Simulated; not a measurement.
In doubt: masses and optical values from hybrid runs of this build are listed as unsure, which bears on the screening that GW takes from such a start; one-shot GW on d or f shells is unsure, so the values of those runs are not to be relied on.

Rows from a G0W0 calculation on AgBr (Bromargyrite) (G0W0 on PBE0, plane waves, PAW; PAW set soft_1; 4×4×4 mesh, 143 empty bands, screening to 120 eV, PAW set soft_1 files), in eV. Spin-orbit coupling is left out.

```
row                       k  band   start       Σx  Σc at the solution      Vxc
  A                       Γ    c1   9.318   -8.040              -3.749  -11.700
  B  (0.000, 0.000, -0.500)    c1  12.320   -5.600              -3.680   -9.108
  C  (0.000, 0.000, -0.500)    c2  15.559   -5.950              -4.121   -9.957
  D                       Γ    c2  18.673   -7.562              -4.091  -11.611
  E                       Γ    v1   4.838  -19.788               2.249  -17.377
  F  (0.000, 0.000, -0.500)    v1   6.606  -27.234               2.840  -24.429
```

Work out each quasiparticle level and how far it moved.

The quasiparticle equation reads E = start + Σx + Σc(E) − Vxc.

```
row  E (eV)  shift (eV)
  A   9.229      −0.089
  B  12.149      −0.171
  C  15.446      −0.113
  D  18.630      −0.043
  E   4.675      −0.163
  F   6.641      +0.034
```

Limits: not at the basis limit; d shell near the gap, gap tends to lie low; no spin-orbit coupling; coarse k mesh.

The run (G0W0, PBE0, AgBr, 2 atoms, k-mesh 4×4×4, cutoff 420 eV, 143 empty bands, screening cutoff 120 eV, contour deformation) took 26 s on 1 × NVIDIA H100 80GB HBM3 (shared by up to 6 runs) with 3 threads of AMD EPYC 7R13 (Zen 3), shared host.

[Paths, hosts, dates, memory and timing lines, banners, echoed tables and standing remarks are left out of the program output.]

[Logs are printed without paths, hosts, clocks, repeated set-up lines and the standing remarks that a program may print on its own settings, such as how far it seeks lower states.]

[Runs of the session that timed out or met a known fault of the program may be left out.]

[Cells called generated may have been cut or substituted from an entry of the Crystallography Open Database or the Materials Project.]

[Hosts, paths, dates, database ids (printed as entryN), source tags and the programs' standing remarks are cut or masked in the printed files.]
